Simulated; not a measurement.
**Bi2Te2Se (layers cut from the bulk crystal): the gap up the ladder of methods**

Wanted: a ladder of band gaps for Bi2Te2Se (layers cut from the bulk crystal), from density functionals to G0W0.

Main program and level: unnamed code; density functionals, hybrids and G0W0, plane waves, PAW.

Most raw output is cut from this account.

In doubt: masses and optical values from hybrid runs of this build are listed as unsure (step 7), which bears on the screening that GW takes from such a start.

## (1) Set-up

The cell holds 5 atoms: 2 Te, 2 Bi and 1 Se. Its edges and angles: a = 4.271 Å, b = 4.271 Å, c = 37.700 Å, α = 90.0°, β = 90.0°, γ = 120.0°. It derives from Bi2Te2Se. Vacuum lies along c.

The structure was relaxed with PBE-D3(BJ). The runs that relaxed it are not among those shown. Spin-orbit coupling is left out unless a step names it. The Coulomb interaction is cut off across the vacuum.

The logs state that the PAW files were generated under PBE.

## (2) PBE on the 6×6×1 mesh

Levels along a band path and on the mesh show where this functional puts the band edges.

This step: DFT, PBE, plane waves, PAW; PAW set soft_1.

input.yaml reads:

```yaml
crystal:
  lattice:
    - [4.2708681807, 0.0, 0.0]
    - [-2.1354340904, 3.6986803407, 0.0]
    - [0.0, 0.0, 37.7]
  atoms:
    - { symbol: Te, position: [0.2195947973, 0.4391895927, 0.4036221036] }
    - { symbol: Bi, position: [0.5529281307, 0.1058562593, 0.4509186081] }
    - { symbol: Se, position: [0.886261464, 0.772522926, 0.5] }
    - { symbol: Bi, position: [0.2195947973, 0.4391895927, 0.5490813919] }
    - { symbol: Te, position: [0.5529281307, 0.1058562593, 0.5963778964] }
  periodic: [true, true, false]
kpoints:
  mp_grid: { grid: [6, 6, 1] }
  band_path:
    path:
      - [0, 0, 0]
      - [0.5, 0, 0]
      - [0.3333333333333, 0.3333333333333, 0]
      - [0, 0, 0]
    npoints: 10
hamiltonian:
  xc: pbe
  pseudopotentials: { kind: paw, paw: { folder: soft_1 } }
scf:
  occupations: { method: fermi_dirac, width: 0.02 }
  n_extra_bands: 5
output:
  eigenvalues: true
  write_density: true
  write_potential: true
  elf: true
  volumetric_format: npy
```

Launch:

```
$ dft run input.yaml --threads 4 --pin off --max-ram 17510MiB --backend cpu --events-out ev --progress --plain --runs-dir out
```

It took 5.7 s on 4 threads of Intel Xeon 6975P-C (Granite Rapids), shared host; peak memory 1.1 GiB; 21 s of CPU time.

This step gave:

| Item | Value |
| --- | --- |
| filled bands | 39 |
| gap | 0.9327 eV |
| valence top at | k = (0.067, 0.067, 0.000) |
| conduction bottom at | Γ |
| least direct gap | 1.250 eV |
| cell height | 37.7 Å |
| thickness between outer atoms | 7.267 Å |
| ionisation potential (top face) | 5.377 eV |
| electron affinity (top face) | 4.444 eV |

Over mesh and path the gap is 0.933 eV, from k = (0.067, 0.067, 0.000) to k = Γ. The least direct gap found is 1.250 eV, at k = (0.050, 0.000, 0.000). On the 6×6×1 mesh alone the same run gives 1.111 eV, so that mesh misses an edge of PBE: 1.111 − 0.933 = +0.178 eV. The program's warnings for this run: xc potential rough in thin density.

## (3) PBE+SOC on the 6×6×1 mesh

This run has two-component orbitals with spin-orbit coupling.

This step: DFT, PBE with spin-orbit coupling, plane waves, PAW; PAW set soft_1.

Changes to input.yaml since step 2:

```diff
@@ -23,11 +23,10 @@
   xc: pbe
-  pseudopotentials: { kind: paw, paw: { folder: soft_1 } }
+  pseudopotentials: { kind: paw_fr, paw: { folder: soft_1 } }
 scf:
   occupations: { method: fermi_dirac, width: 0.02 }
-  n_extra_bands: 5
+  n_extra_bands: 10
+magnetization:
+  noncollinear: true
+  spin_orbit: true
 output:
   eigenvalues: true
-  write_density: true
-  write_potential: true
-  elf: true
-  volumetric_format: npy
```

Wall time 48 s (4 threads); peak memory 3.4 GiB; 3.1 min of CPU time.

This step gave:

* filled bands: 78
* gap: 0.2868 eV
* valence top at: k = (0.033, 0.033, 0.000)
* conduction bottom at: Γ
* least direct gap: 0.3920 eV
* cell height: 37.7 Å
* thickness between outer atoms: 7.267 Å
* ionisation potential (top face): 5.241 eV
* electron affinity (top face): 4.954 eV

Over mesh and path the gap is 0.287 eV, from k = (0.033, 0.033, 0.000) to k = Γ. The least direct gap found is 0.392 eV, at k = Γ. PBE+SOC against PBE: 0.287 − 0.933 = −0.646 eV. Mesh, set of files and cutoff are the same, but the valence top lies at another k point, so this need not be the shift of one pair of states.

## (4) HSE06 on the 3×3×1 mesh

HSE06 mixes in a quarter of exact exchange at short range.

This step: DFT, HSE06, plane waves, PAW; PAW set soft_1.

input.yaml, the sections that differ from step 3:

```yaml
kpoints:
  mp_grid: { grid: [3, 3, 1] }
  band_path:
    path:
      - [0.0, 0.0, 0.0]
      - [0.5, 0.0, 0.0]
      - [0.3333333333, 0.3333333333, 0.0]
      - [0.0666666667, 0.0666666667, 0.0]
      - [0.05, 0.0, 0.0]
    npoints: 1
hamiltonian:
  xc: hse06
  pseudopotentials: { kind: paw, paw: { folder: soft_1 } }
scf:
  occupations: { method: fixed }
  n_extra_bands: 5
  convergence: { dr2_threshold: 1.0e-10 }
# crystal, output: as in step 3
# magnetization: removed
```

The job ended after 80 s (4 threads; peak memory 5.1 GiB).

This step gave:

| Quantity | Value |
| --- | --- |
| gap | 1.425 eV |
| valence top at | k = (0.067, 0.067, 0.000) |
| conduction bottom at | Γ |
| least direct gap | 1.721 eV |
| ionisation potential (top face) | 5.758 eV |
| electron affinity (top face) | 4.333 eV |
| exact-exchange fraction | 0.25 |

Over mesh and listed points the gap is 1.425 eV, from k = (0.067, 0.067, 0.000) to k = Γ. The least direct gap found is 1.721 eV, at k = (0.050, 0.000, 0.000). On the 3×3×1 mesh alone the same run gives 1.791 eV, so that mesh misses an edge of HSE06: 1.791 − 1.425 = +0.366 eV. HSE06 against PBE: 1.425 − 0.933 = +0.492 eV. The runs also differ in mesh (6×6×1 and 3×3×1), so how much of this comes from the functional alone is not known.

## (5) PBE0 on the 3×3×1 mesh

PBE0 mixes in a quarter of exact exchange at all distances.

This step: DFT, PBE0, plane waves, PAW; PAW set soft_1.

Changes to input.yaml since step 4:

```diff
@@ -23,3 +23,3 @@
 hamiltonian:
-  xc: hse06
+  xc: pbe0
   pseudopotentials: { kind: paw, paw: { folder: soft_1 } }
@@ -28,3 +28,2 @@
   n_extra_bands: 5
-  convergence: { dr2_threshold: 1.0e-10 }
 output:
```

Elapsed: 77 s, on 4 threads; peak memory 5.1 GiB.

Numbers from this step:

* gap: 1.961 eV
* valence top at: k = (0.067, 0.067, 0.000)
* conduction bottom at: Γ
* least direct gap: 2.292 eV
* ionisation potential (top face): 5.993 eV
* electron affinity (top face): 4.032 eV
* exact-exchange fraction: 0.25

Over mesh and listed points the gap is 1.961 eV, from k = (0.067, 0.067, 0.000) to k = Γ. The least direct gap found is 2.292 eV, at k = (0.050, 0.000, 0.000). On the 3×3×1 mesh alone the same run gives 2.413 eV, so that mesh misses an edge of PBE0: 2.413 − 1.961 = +0.452 eV. PBE0 against HSE06: 1.961 − 1.425 = +0.536 eV, with the same mesh, files and cutoff, and both edges at the same k points.

## (6) G0W0@PBE, 6×6×1 mesh, 708 empty bands, screening to 65 eV, PAW set soft_1 files

G0W0 replaces the xc potential by a self-energy built once from the orbitals of the start. Levels are corrected in the window of bands that the input names, at points of the mesh.

This step: G0W0 on PBE, plane waves, PAW; PAW set soft_1.

Changes to input.yaml since step 5:

```diff
@@ -13,13 +13,5 @@
 kpoints:
-  mp_grid: { grid: [3, 3, 1] }
-  band_path:
-    path:
-      - [0.0, 0.0, 0.0]
-      - [0.5, 0.0, 0.0]
-      - [0.3333333333, 0.3333333333, 0.0]
-      - [0.0666666667, 0.0666666667, 0.0]
-      - [0.05, 0.0, 0.0]
-    npoints: 1
+  mp_grid: { grid: [6, 6, 1] }
 hamiltonian:
-  xc: pbe0
+  xc: pbe
   pseudopotentials: { kind: paw, paw: { folder: soft_1 } }
@@ -27,4 +19,8 @@
   occupations: { method: fixed }
-  n_extra_bands: 5
-output:
-  eigenvalues: true
+  convergence: { dr2_threshold: 1.0e-10 }
+gw:
+  n_empty_bands: 708
+  ecut_chi: 65.0
+  qp_bands: [v2, c2]
+  qp_kpoints: band_edges
+  screening: { model: contour_deformation }
```

It took 5.5 min on 4 threads; peak memory 6.8 GiB.

Numbers from this step:

* bands summed: 747
* plane waves in the screening matrix: 703
* G0W0 gap over the corrected points: 1.562 eV
* k of the valence top: 0, 0.1667, 0
* k of the conduction bottom: 0, 0, 0
* starting gap on the mesh: 1.111 eV
* Z at the valence top: 0.7165
* Z at the conduction bottom: 0.7465
* least direct G0W0 gap over the corrected points: 1.769 eV

Over all 7 irreducible mesh points the G0W0 gap is 1.562 eV, from k = (0.000, 0.167, 0.000) to k = Γ. The PBE gap of this run on the mesh is 1.111 eV. The two states that bound the G0W0 gap lie that far apart at the start, so the correction of the gap is 1.562 − 1.111 = +0.451 eV.

## (7) G0W0@HSE06, 6×6×1 mesh, 329 empty bands, screening to 39 eV, PAW set soft_1 files

This step: G0W0 on HSE06, plane waves, PAW; PAW set soft_1.

Changes to input.yaml since step 6:

```diff
@@ -15,3 +15,3 @@
 hamiltonian:
-  xc: pbe
+  xc: hse06
   pseudopotentials: { kind: paw, paw: { folder: soft_1 } }
@@ -19,6 +19,5 @@
   occupations: { method: fixed }
-  convergence: { dr2_threshold: 1.0e-10 }
 gw:
-  n_empty_bands: 708
-  ecut_chi: 65.0
+  n_empty_bands: 329
+  ecut_chi: 39.0
   qp_bands: [v2, c2]
```

The job ended after 12 min (4 threads; peak memory 12 GiB).

This step gave:

* bands summed: 368
* plane waves in the screening matrix: 327
* G0W0 gap over the corrected points: 1.739 eV
* k of the valence top: 0, 0.1667, 0
* k of the conduction bottom: 0, 0, 0
* starting gap on the mesh: 1.595 eV
* Z at the valence top: 0.7536
* Z at the conduction bottom: 0.7782
* least direct G0W0 gap over the corrected points: 1.943 eV

Over all 7 irreducible mesh points the G0W0 gap is 1.739 eV, from k = (0.000, 0.167, 0.000) to k = Γ. The HSE06 gap of this run on the mesh is 1.595 eV. The two states that bound the G0W0 gap lie that far apart at the start, so the correction of the gap is 1.739 − 1.595 = +0.144 eV. G0W0@HSE06 against G0W0@PBE with 368 bands (a further run, in the table below): 1.739 − 1.490 = +0.249 eV, with the same mesh, files and cutoffs, and both edges at the same k points.

## (8) The ladder

Each gap is the least one over the points named; times are wall times on shared hosts, not benchmarks. A G0W0 time includes the run's own self-consistent start. Runs with listed points see these and the mesh alone, so an edge that moves elsewhere is missed. Rows marked * are further runs, not shown as steps, whose inputs differ from the G0W0 step on the same start in the columns given; solver thresholds can differ too.

```tsv
level	mesh	files, cutoff	bands summed, screening	points	gap (eV)	valence top	conduction bottom	least direct gap (eV)	time
PBE	6×6×1	soft_1 PAW, 420 eV	-	mesh and path	0.933	(0.067, 0.067, 0.000)	Γ	1.250	5.7 s
PBE+SOC	6×6×1	soft_1 PAW, 420 eV	-	mesh and path	0.287	(0.033, 0.033, 0.000)	Γ	0.392	48 s
HSE06	3×3×1	soft_1 PAW, 420 eV	-	mesh and listed points	1.425	(0.067, 0.067, 0.000)	Γ	1.721	80 s
PBE0	3×3×1	soft_1 PAW, 420 eV	-	mesh and listed points	1.961	(0.067, 0.067, 0.000)	Γ	2.292	77 s
G0W0@PBE*	6×6×1	soft_1 PAW, 420 eV	155, 19.5 eV	all 7 irreducible mesh points	1.454	(0.000, 0.167, 0.000)	Γ	1.653	42 s
G0W0@PBE*	6×6×1	soft_1 PAW, 420 eV	368, 39 eV	all 7 irreducible mesh points	1.490	(0.000, 0.167, 0.000)	Γ	1.686	93 s
G0W0@PBE	6×6×1	soft_1 PAW, 420 eV	747, 65 eV	all 7 irreducible mesh points	1.562	(0.000, 0.167, 0.000)	Γ	1.769	5.5 min
G0W0@PBE*	6×6×1	soft_1 PAW, 420 eV	1340, 97.5 eV	all 7 irreducible mesh points	1.594	(0.000, 0.167, 0.000)	Γ	1.796	22 min
G0W0@PBE*	3×3×1	soft_1 PAW, 420 eV	368, 39 eV	all 3 irreducible mesh points	1.387	(0.000, 0.333, 0.000)	Γ	1.390	19 s
G0W0@HSE06	6×6×1	soft_1 PAW, 420 eV	368, 39 eV	all 7 irreducible mesh points	1.739	(0.000, 0.167, 0.000)	Γ	1.943	12 min
```

## (9) Results

```json
{
 "PBE, over mesh and path": "0.933 eV",
 "PBE+SOC, over mesh and path": "0.287 eV",
 "HSE06, over mesh and listed points": "1.425 eV",
 "PBE0, over mesh and listed points": "1.961 eV",
 "G0W0@PBE (747 bands, 6×6×1), over all 7 irreducible mesh points": "1.562 eV",
 "G0W0@HSE06, over all 7 irreducible mesh points": "1.739 eV",
 "known limits": "finite bands, screening cutoff and k mesh; no spin-orbit coupling in G0W0; screening cutoff under 40 eV in some runs"
}
```

The rows run from 0.287 eV (PBE+SOC) to 1.961 eV (PBE0). They differ in mesh, bands and screening cutoff of G0W0 and the points over which the gap was sought as well as in level, so only pairs that share these are like for like. PBE0 against HSE06: 1.961 − 1.425 = +0.536 eV, with the same mesh, files and cutoff, and both edges at the same k points. G0W0@HSE06 against G0W0@PBE with 368 bands: 1.739 − 1.490 = +0.249 eV, with the same mesh, files and cutoffs, and both edges at the same k points. G0W0@PBE (747 bands, 6×6×1) moves the gap of its own start on the mesh by 1.562 − 1.111 = +0.451 eV, between the same two levels. Over mesh and path, PBE puts the valence top at k = (0.067, 0.067, 0.000), where no G0W0 correction was computed. The G0W0 gap over the whole zone is therefore not known from this run; at its settings it can only be equal to or under the 1.562 eV found, and no correction is carried over from another point. For the start itself the gap is 0.933 eV over mesh and path and 1.111 eV on the mesh of the G0W0 run. G0W0@HSE06 moves the gap of its own start on the mesh by 1.739 − 1.595 = +0.144 eV, between the same two levels. Over mesh and listed points, HSE06 puts the valence top at k = (0.067, 0.067, 0.000), where no G0W0 correction was computed. The G0W0 gap over the whole zone is therefore not known from this run; at its settings it can only be equal to or under the 1.739 eV found, and no correction is carried over from another point. For the start itself the gap is 1.425 eV over mesh and listed points and 1.595 eV on the mesh of the G0W0 run, in runs that differ in mesh (3×3×1 and 6×6×1). What spin-orbit coupling does to the G0W0 levels was not computed, so no sum with the G0W0 gap is formed. For G0W0@PBE: from 155 bands and 19.5 eV to 1340 bands and 97.5 eV the gap moves by 1.594 − 1.454 = +0.140 eV (rung by rung 1.454, 1.490, 1.562, 1.594 eV); bands and screening cutoff rise together, so their parts are not told apart. A line in one over the bands through the two highest rungs gives 1.594 + (1.594 − 1.562) × 747 / (1340 − 747) = 1.634 eV, and through the pair below 1.562 + (1.562 − 1.490) × 368 / (747 − 368) = 1.632 eV. The two agree within 0.03 eV and the same two states bound the gap in each rung, so 1.634 eV is taken as an estimate of the limit on this mesh. The other G0W0 rows are shown at one basis each (368 bands), so their distance from the limit is not known here. With the 3×3×1 mesh in place of the 6×6×1 mesh and all else as in the G0W0@PBE row with 368 bands, the gap differs by 1.387 − 1.490 = −0.103 eV, and that of the start by 1.252 − 1.111 = +0.141 eV; an edge lies at another k point, so this need not be the shift of one pair of states. The G0W0 runs are scalar-relativistic. G0W0 is shown with one set of atomic data (soft_1 PAW), so the error from the files is not known here. A screening cutoff under 40 eV is crude: G0W0@HSE06 with 368 bands at 39 eV, G0W0@PBE with 155 bands at 19.5 eV and G0W0@PBE with 368 bands at 39 eV.

[Paths, hosts, dates, memory and timing lines, banners, echoed tables and standing remarks are left out of the program output.]

[Logs are printed without paths, hosts, clocks, repeated set-up lines and the standing remarks that a program may print on its own settings, such as how far it seeks lower states.]

[Runs of the session that timed out or met a known fault of the program may be left out.]

[Cells called generated may have been cut or substituted from an entry of the Crystallography Open Database or the Materials Project.]

[Hosts, paths, dates, database ids (printed as entryN), source tags and the programs' standing remarks are cut or masked in the printed files.]
